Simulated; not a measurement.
# One crystal, many levels of theory: HfS2 (P-3m1)

What gap does each level of theory give for HfS2 (P-3m1), and in what time?

Calculated with an electronic-structure code; density functionals, hybrids and G0W0, plane waves, PAW.

**What was measured.**

- Gap 1.96 eV: fundamental indirect gap, quoted from earlier experiment; bulk crystal (quoted in “Stress-Tuned Optical Transitions in Layered 1T-MX2 (M= Hf, Zr, Sn; X= S, Se) Crystals”, 2022, arxiv:2210.12074).

Report form: the programs' logs are mostly left out.

In doubt: masses and optical values from hybrid runs of this build are listed as unsure (step 10), which bears on the screening that GW takes from such a start.

## 1. Starting point

Symmetry: P-3m1, No. 164, trigonal system. The conventional cell has a = 3.635 Å, b = 3.635 Å, c = 5.850 Å, α = 90.00°, β = 90.00°, γ = 120.00°. Nearest to Hf lie 6 S at 2.55 Å. Nearest to S lie 3 Hf at 2.55 Å. Farther neighbours and most contacts between anions are not listed.

Structure file:

```cif
data_structure
_symmetry_space_group_name_H-M 'P 1'
_symmetry_Int_Tables_number 1
_cell_length_a 3.6350
_cell_length_b 3.6350
_cell_length_c 5.8500
_cell_angle_alpha 90.000
_cell_angle_beta 90.000
_cell_angle_gamma 120.000
_cell_volume 66.94
loop_
_atom_site_label
_atom_site_type_symbol
_atom_site_fract_x
_atom_site_fract_y
_atom_site_fract_z
_atom_site_occupancy
Hf1 Hf 0.00000 0.00000 0.00000 1
S2 S 0.66667 0.33333 0.75306 1
S3 S 0.33333 0.66667 0.24694 1
```

Geometry: measured lattice cell, ions relaxed with PBE; the structure entry is the Materials Project's. The runs that relaxed it are not among those shown. Spin-orbit coupling is left out unless a step names it.

The logs state that the PAW files were generated under PBE.

## 2. LDA on the 12×12×4 mesh

This step: DFT, LDA, plane waves, PAW; PAW set soft_1.

input.yaml reads:

```yaml
crystal:
  lattice:
    - [3.635, 0.0, 0.0]
    - [-1.8175, 3.148002, 0.0]
    - [0.0, 0.0, 5.85]
  atoms:
    - { symbol: Hf, position: [0.0, 0.0, 0.0] }
    - { symbol: S, position: [0.6666666667, 0.3333333333, 0.753059903] }
    - { symbol: S, position: [0.3333333333, 0.6666666667, 0.246940097] }
kpoints:
  mp_grid: { grid: [12, 12, 4] }
  band_path:
    path:
      - [0.0, 0.0, 0.0]
      - [0.50000002, -3.0e-08, 0.0]
      - [0.33333335, 0.33333329, 0.0]
      - [0.0, 0.0, 0.5]
      - [0.50000002, -3.0e-08, 0.5]
      - [0.33333335, 0.33333329, 0.5]
      - [0.033333335, 0.033333329, 0.0]
      - [0.0, 0.25, 0.25]
    npoints: 1
hamiltonian:
  xc: lda
  pseudopotentials: { kind: paw, paw: { folder: soft_1 }, xc_functional: pbe }
scf:
  occupations: { method: fixed }
  n_extra_bands: 5
output:
  eigenvalues: true
```

Launch:

```sh
> dft run input.yaml --threads 3 --pin off --max-ram 92160MiB --backend cuda --events-out ev --progress --plain --runs-dir out --devices 1 --max-vram 13GiB
```

It took 7.8 s on 1 × NVIDIA H100 80GB HBM3 (shared by 6 runs) with 3 threads of AMD EPYC 7R13 (Zen 3), shared host; peak memory 0.92 GiB.

Numbers from this step:

```
gap                  : 0.8294 eV
valence top at       : k = (0.033, 0.033, 0.000)
conduction bottom at : L
least direct gap     : 1.720 eV
```

Over mesh and listed points the gap is 0.829 eV, from k = (0.033, 0.033, 0.000) to k = (0.500, 0.000, 0.500). The least direct gap found is 1.720 eV, at k = (0.000, 0.250, 0.250).

## 3. PBEsol on the 12×12×4 mesh

This step: DFT, PBEsol, plane waves, PAW; PAW set soft_1.

Edit input.yaml of step 2 so:

```diff
@@ -23,3 +23,3 @@
 hamiltonian:
-  xc: lda
+  xc: pbesol
   pseudopotentials: { kind: paw, paw: { folder: soft_1 }, xc_functional: pbe }
```

Run time: 11 s. Hardware: 1 × NVIDIA H100 80GB HBM3 (shared by 6 runs) with 3 threads; peak memory 0.89 GiB.

This step gave:

| Item | Value |
| --- | --- |
| gap | 0.8986 eV |
| valence top at | k = (0.033, 0.033, 0.000) |
| conduction bottom at | L |
| least direct gap | 1.796 eV |

Over mesh and listed points the gap is 0.899 eV, from k = (0.033, 0.033, 0.000) to k = (0.500, 0.000, 0.500). The least direct gap found is 1.796 eV, at k = (0.000, 0.250, 0.250). PBEsol against LDA: 0.899 − 0.829 = +0.070 eV, with the same mesh, files and cutoff, and both edges at the same k points.

## 4. PBE on the 12×12×4 mesh

Levels along a band path and on the mesh show where this functional puts the band edges.

This step: DFT, PBE, plane waves, PAW; PAW set soft_1.

input.yaml reads:

```yaml
crystal:
  lattice:
    - [3.635, 0.0, 0.0]
    - [-1.8175, 3.148002, 0.0]
    - [0.0, 0.0, 5.85]
  atoms:
    - { symbol: Hf, position: [0.0, 0.0, 0.0] }
    - { symbol: S, position: [0.6666666667, 0.3333333333, 0.753059903] }
    - { symbol: S, position: [0.3333333333, 0.6666666667, 0.246940097] }
kpoints:
  mp_grid: { grid: [12, 12, 4] }
  band_path:
    path:
      - [[0.0, 0.0, 0.0], [0.50000002, -3.0e-08, 0.0], [0.33333335, 0.33333329, 0.0], [0.0, 0.0, 0.0], [0.0, 0.0, 0.5], [0.50000002, -3.0e-08, 0.5], [0.33333335, 0.33333329, 0.5], [0.0, 0.0, 0.5]]
      - [[0.50000002, -3.0e-08, 0.5], [0.50000002, -3.0e-08, 0.0]]
      - [[0.33333335, 0.33333329, 0.5], [0.33333335, 0.33333329, 0.0]]
    npoints: 10
hamiltonian:
  xc: pbe
  pseudopotentials: { kind: paw, paw: { folder: soft_1 } }
scf:
  occupations: { method: fermi_dirac, width: 0.02 }
  n_extra_bands: 5
output:
  eigenvalues: true
  write_density: true
  write_potential: true
  elf: true
  volumetric_format: npy
```

Elapsed: 10 s, on 1 × NVIDIA H100 80GB HBM3 (shared by 6 runs) with 3 threads; peak memory 0.93 GiB; 7.6 s of CPU time.

This step gave:

| Quantity | Value |
| --- | --- |
| gap | 0.9891 eV |
| valence top at | k = (0.033, 0.033, 0.000) |
| conduction bottom at | L |
| least direct gap | 1.881 eV |

Over mesh and path the gap is 0.989 eV, from k = (0.033, 0.033, 0.000) to k = (0.500, 0.000, 0.500). The least direct gap found is 1.881 eV, at k = (0.000, 0.250, 0.250). PBE against PBEsol: 0.989 − 0.899 = +0.090 eV, with the same mesh, files and cutoff, and both edges at the same k points.

## 5. PBE+SOC on the 12×12×4 mesh

This run has two-component orbitals with spin-orbit coupling.

This step: DFT, PBE with spin-orbit coupling, plane waves, PAW; PAW set soft_1.

input.yaml reads:

```yaml
crystal:
  lattice:
    - [3.635, 0.0, 0.0]
    - [-1.8175, 3.148002, 0.0]
    - [0.0, 0.0, 5.85]
  atoms:
    - { symbol: Hf, position: [0.0, 0.0, 0.0] }
    - { symbol: S, position: [0.6666666667, 0.3333333333, 0.753059903] }
    - { symbol: S, position: [0.3333333333, 0.6666666667, 0.246940097] }
kpoints:
  mp_grid: { grid: [12, 12, 4] }
  band_path:
    path:
      - [0.0, 0.0, 0.0]
      - [0.50000002, -3.0e-08, 0.0]
      - [0.33333335, 0.33333329, 0.0]
      - [0.0, 0.0, 0.5]
      - [0.50000002, -3.0e-08, 0.5]
      - [0.33333335, 0.33333329, 0.5]
      - [0.033333335, 0.033333329, 0.0]
      - [0.0, 0.25, 0.25]
    npoints: 1
hamiltonian:
  xc: pbe
  pseudopotentials: { kind: paw_fr, paw: { folder: soft_1 } }
scf:
  occupations: { method: fermi_dirac, width: 0.02 }
  n_extra_bands: 10
magnetization:
  noncollinear: true
  spin_orbit: true
output:
  eigenvalues: true
```

Elapsed: 18 s, on 1 × NVIDIA H100 80GB HBM3 (shared by 6 runs) with 3 threads; peak memory 1.1 GiB.

This step gave:

| Property | Result |
| --- | --- |
| gap | 0.9782 eV |
| valence top at | Γ |
| conduction bottom at | L |
| least direct gap | 1.842 eV |

Over mesh and listed points the gap is 0.978 eV, from k = Γ to k = (0.500, 0.000, 0.500). The least direct gap found is 1.842 eV, at k = Γ. PBE+SOC against PBE: 0.978 − 0.989 = −0.011 eV. Mesh, set of files and cutoff are the same, but the valence top lies at another k point, so this need not be the shift of one pair of states. The spin-orbit run sees mesh and listed points alone, so its gap is an upper bound: the coupling can move an edge off these points, and the change over the zone, its sign included where it is small, is not known.

## 6. HSE06 on the 6×6×4 mesh

HSE06 mixes in a quarter of exact exchange at short range.

This step: DFT, HSE06, plane waves, PAW; PAW set soft_1.

input.yaml, the sections that differ from step 5:

```yaml
kpoints:
  mp_grid: { grid: [6, 6, 4] }
  band_path:
    path:
      - [0.0, 0.0, 0.0]
      - [0.50000002, -3.0e-08, 0.0]
      - [0.33333335, 0.33333329, 0.0]
      - [0.0, 0.0, 0.5]
      - [0.50000002, -3.0e-08, 0.5]
      - [0.33333335, 0.33333329, 0.5]
      - [0.033333335, 0.033333329, 0.0]
      - [0.0, 0.25, 0.25]
    npoints: 1
hamiltonian:
  xc: hse06
  pseudopotentials: { kind: paw, paw: { folder: soft_1 } }
scf:
  occupations: { method: fixed }
  n_extra_bands: 5
# crystal, output: as in step 5
# magnetization: removed
```

The job ended after 21 s (1 × NVIDIA H100 80GB HBM3 (shared by 6 runs) with 3 threads; peak memory 1.2 GiB).

Numbers from this step:

| Item | Value |
| --- | --- |
| gap | 1.809 eV |
| valence top at | k = (0.033, 0.033, 0.000) |
| conduction bottom at | L |
| least direct gap | 2.802 eV |
| exact-exchange fraction | 0.25 |

Over mesh and listed points the gap is 1.809 eV, from k = (0.033, 0.033, 0.000) to k = (0.500, 0.000, 0.500). The least direct gap found is 2.802 eV, at k = (0.000, 0.333, 0.250). On the 6×6×4 mesh alone the same run gives 1.817 eV, so that mesh misses an edge of HSE06: 1.817 − 1.809 = +0.008 eV. HSE06 against PBE: 1.809 − 0.989 = +0.820 eV. The runs also differ in mesh (12×12×4 and 6×6×4), so how much of this comes from the functional alone is not known.

## 7. PBE0 on the 6×6×4 mesh

PBE0 mixes in a quarter of exact exchange at all distances.

This step: DFT, PBE0, plane waves, PAW; PAW set soft_1.

Edit input.yaml of step 6 so:

```diff
@@ -23,3 +23,3 @@
 hamiltonian:
-  xc: hse06
+  xc: pbe0
   pseudopotentials: { kind: paw, paw: { folder: soft_1 } }
```

Elapsed: 26 s, on 1 × NVIDIA H100 80GB HBM3 (shared by 6 runs) with 3 threads; peak memory 1.2 GiB.

This step gave:

```
gap                     : 2.495 eV
valence top at          : k = (0.033, 0.033, 0.000)
conduction bottom at    : L
least direct gap        : 3.503 eV
exact-exchange fraction : 0.25
```

Over mesh and listed points the gap is 2.495 eV, from k = (0.033, 0.033, 0.000) to k = (0.500, 0.000, 0.500). The least direct gap found is 3.503 eV, at k = (0.000, 0.333, 0.250). On the 6×6×4 mesh alone the same run gives 2.503 eV, so that mesh misses an edge of PBE0: 2.503 − 2.495 = +0.008 eV. PBE0 against HSE06: 2.495 − 1.809 = +0.686 eV, with the same mesh, files and cutoff, and both edges at the same k points.

## 8. DDH-PBE0 on the 6×6×4 mesh

The input asks for a share of exact exchange of one over the crystal's ε∞, which the program works out first.

This step: DFT, dielectric-dependent PBE0 (fraction 1/eps_inf of PBE), plane waves, PAW; PAW set soft_1.

Edit input.yaml of step 7 so:

```diff
@@ -9,2 +9,3 @@
     - { symbol: S, position: [0.3333333333, 0.6666666667, 0.246940097] }
+  host: atoms
 kpoints:
@@ -23,3 +24,6 @@
 hamiltonian:
-  xc: pbe0
+  xc:
+    exchange: pbe
+    correlation: pbe
+    exx: { coeff: inverse_dielectric }
   pseudopotentials: { kind: paw, paw: { folder: soft_1 } }
```

Wall time 1.8 min (1 × NVIDIA H100 80GB HBM3 (shared by 6 runs) with 3 threads); peak memory 3.1 GiB; 2.6 min of CPU time.

Numbers from this step:

| Item | Value |
| --- | --- |
| gap | 1.669 eV |
| valence top at | k = (0.033, 0.033, 0.000) |
| conduction bottom at | L |
| least direct gap | 2.618 eV |
| exact-exchange fraction | 0.1166 |

Over mesh and listed points the gap is 1.669 eV, from k = (0.033, 0.033, 0.000) to k = (0.500, 0.000, 0.500). The least direct gap found is 2.618 eV, at k = (0.000, 0.250, 0.250). On the 6×6×4 mesh alone the same run gives 1.676 eV, so that mesh misses an edge of DDH-PBE0: 1.676 − 1.669 = +0.007 eV. DDH-PBE0 against PBE0: 1.669 − 2.495 = −0.826 eV, with the same mesh, files and cutoff, and both edges at the same k points.

## 9. G0W0@PBE, 6×6×4 mesh, 429 empty bands, screening to 200 eV, PAW set soft_1 files

G0W0 replaces the xc potential by a self-energy built once from the orbitals of the start. Levels are corrected in the window of bands that the input names, at points of the mesh.

This step: G0W0 on PBE, plane waves, PAW; PAW set soft_1.

input.yaml reads:

```yaml
crystal:
  lattice:
    - [3.635, 0.0, 0.0]
    - [-1.8175, 3.148002, 0.0]
    - [0.0, 0.0, 5.85]
  atoms:
    - { symbol: Hf, position: [0.0, 0.0, 0.0] }
    - { symbol: S, position: [0.6666666667, 0.3333333333, 0.753059903] }
    - { symbol: S, position: [0.3333333333, 0.6666666667, 0.246940097] }
kpoints:
  mp_grid: { grid: [6, 6, 4] }
hamiltonian:
  xc: pbe
  pseudopotentials: { kind: paw, paw: { folder: soft_1 } }
scf:
  occupations: { method: fixed }
gw:
  n_empty_bands: 429
  ecut_chi: 200.0
  qp_bands: [v2, c2]
  qp_kpoints: band_edges
  screening: { model: contour_deformation }
```

It took 57 s on 1 × NVIDIA H100 80GB HBM3 (shared by 6 runs) with 3 threads; peak memory 2 GiB.

This step gave:

- bands summed: 448
- RPA ε∞ on this mesh (eigenvalues): 4.987, 11.44, 11.44
- plane waves in the screening matrix: 415
- G0W0 gap over the corrected points: 1.913 eV
- k of the valence top: 0, 0, 0
- k of the conduction bottom: 0, -0.5, -0.5
- starting gap on the mesh: 0.9897 eV
- Z at the valence top: 0.7423
- Z at the conduction bottom: 0.7609
- least direct G0W0 gap over the corrected points: 2.824 eV

Over 16 of 24 irreducible mesh points the G0W0 gap is 1.913 eV, from k = Γ to k = (0.000, -0.500, -0.500). The PBE gap of this run on the mesh is 0.990 eV. The two states that bound the G0W0 gap lie that far apart at the start, so the correction of the gap is 1.913 − 0.990 = +0.923 eV.

## 10. G0W0@HSE06, 6×6×4 mesh, 199 empty bands, screening to 120 eV, PAW set soft_1 files

This step: G0W0 on HSE06, plane waves, PAW; PAW set soft_1.

Edit input.yaml of step 9 so:

```diff
@@ -12,3 +12,3 @@
 hamiltonian:
-  xc: pbe
+  xc: hse06
   pseudopotentials: { kind: paw, paw: { folder: soft_1 } }
@@ -17,4 +17,4 @@
 gw:
-  n_empty_bands: 429
-  ecut_chi: 200.0
+  n_empty_bands: 199
+  ecut_chi: 120
   qp_bands: [v2, c2]
```

It took 73 s on 1 × NVIDIA H100 80GB HBM3 (shared by 6 runs) with 3 threads; peak memory 1.6 GiB.

Numbers from this step:

- bands summed: 218
- RPA ε∞ on this mesh (eigenvalues): 4.112, 7.593, 7.593
- plane waves in the screening matrix: 197
- G0W0 gap over the corrected points: 2.228 eV
- k of the valence top: 0, 0, 0
- k of the conduction bottom: 0, -0.5, -0.5
- starting gap on the mesh: 1.817 eV
- Z at the valence top: 0.7789
- Z at the conduction bottom: 0.7959
- least direct G0W0 gap over the corrected points: 3.196 eV

Over 16 of 24 irreducible mesh points the G0W0 gap is 2.228 eV, from k = Γ to k = (0.000, -0.500, -0.500). The HSE06 gap of this run on the mesh is 1.817 eV. The two states that bound the G0W0 gap lie that far apart at the start, so the correction of the gap is 2.228 − 1.817 = +0.411 eV. G0W0@HSE06 against G0W0@PBE with 218 bands (a further run, in the table below): 2.228 − 1.858 = +0.370 eV, with the same mesh, files and cutoffs, and both edges at the same k points.

## 11. G0W0@LDA, 6×6×4 mesh, 199 empty bands, screening to 120 eV, PAW set soft_1 files

This step: G0W0 on LDA, plane waves, PAW; PAW set soft_1.

Edit input.yaml of step 10 so:

```diff
@@ -12,4 +12,4 @@
 hamiltonian:
-  xc: hse06
-  pseudopotentials: { kind: paw, paw: { folder: soft_1 } }
+  xc: lda
+  pseudopotentials: { kind: paw, paw: { folder: soft_1 }, xc_functional: pbe }
 scf:
```

The job ended after 39 s (1 × NVIDIA H100 80GB HBM3 (shared by 6 runs) with 3 threads; peak memory 1.3 GiB; 54 s of CPU time).

This step gave:

```yaml
bands_summed: 218
rpa_eps_infinity_on_this_mesh_eigenvalues: 5.421, 13.05, 13.05
plane_waves_in_the_screening_matrix: 197
g0w0_gap_over_the_corrected_points: 1.829 eV
k_of_the_valence_top: 0, 0, 0
k_of_the_conduction_bottom: 0, -0.5, -0.5
starting_gap_on_the_mesh: 0.8297 eV
z_at_the_valence_top: 0.7397
z_at_the_conduction_bottom: 0.7575
least_direct_g0w0_gap_over_the_corrected_points: 2.743 eV
```

Over 16 of 24 irreducible mesh points the G0W0 gap is 1.829 eV, from k = Γ to k = (0.000, -0.500, -0.500). The LDA gap of this run on the mesh is 0.830 eV. The two states that bound the G0W0 gap lie that far apart at the start, so the correction of the gap is 1.829 − 0.830 = +0.999 eV. G0W0@LDA against G0W0@HSE06 with 218 bands: 1.829 − 2.228 = −0.399 eV, with the same mesh, files and cutoffs, and both edges at the same k points.

[end of part 1 of 2]

[Paths, hosts, dates, memory and timing lines, banners, echoed tables and standing remarks are left out of the program output.]

[Logs are printed without paths, hosts, clocks, repeated set-up lines and the standing remarks that a program may print on its own settings, such as how far it seeks lower states.]

[Runs of the session that timed out or met a known fault of the program may be left out.]

[Cells called generated may have been cut or substituted from an entry of the Crystallography Open Database or the Materials Project.]

[Hosts, paths, dates, database ids (printed as entryN), source tags and the programs' standing remarks are cut or masked in the printed files.]

[Where an RPA ε∞ is given, it is that of the G0W0 mesh and is not shown converged in it. Names of k-points follow the symmetry that the program found, which can be lower than the space group named. Band edges on a path are those of the sampled points; other points can move an edge, and change direct to indirect where valleys lie close.]

[Hybrid gaps are those of their k-mesh and are not shown converged in it.]
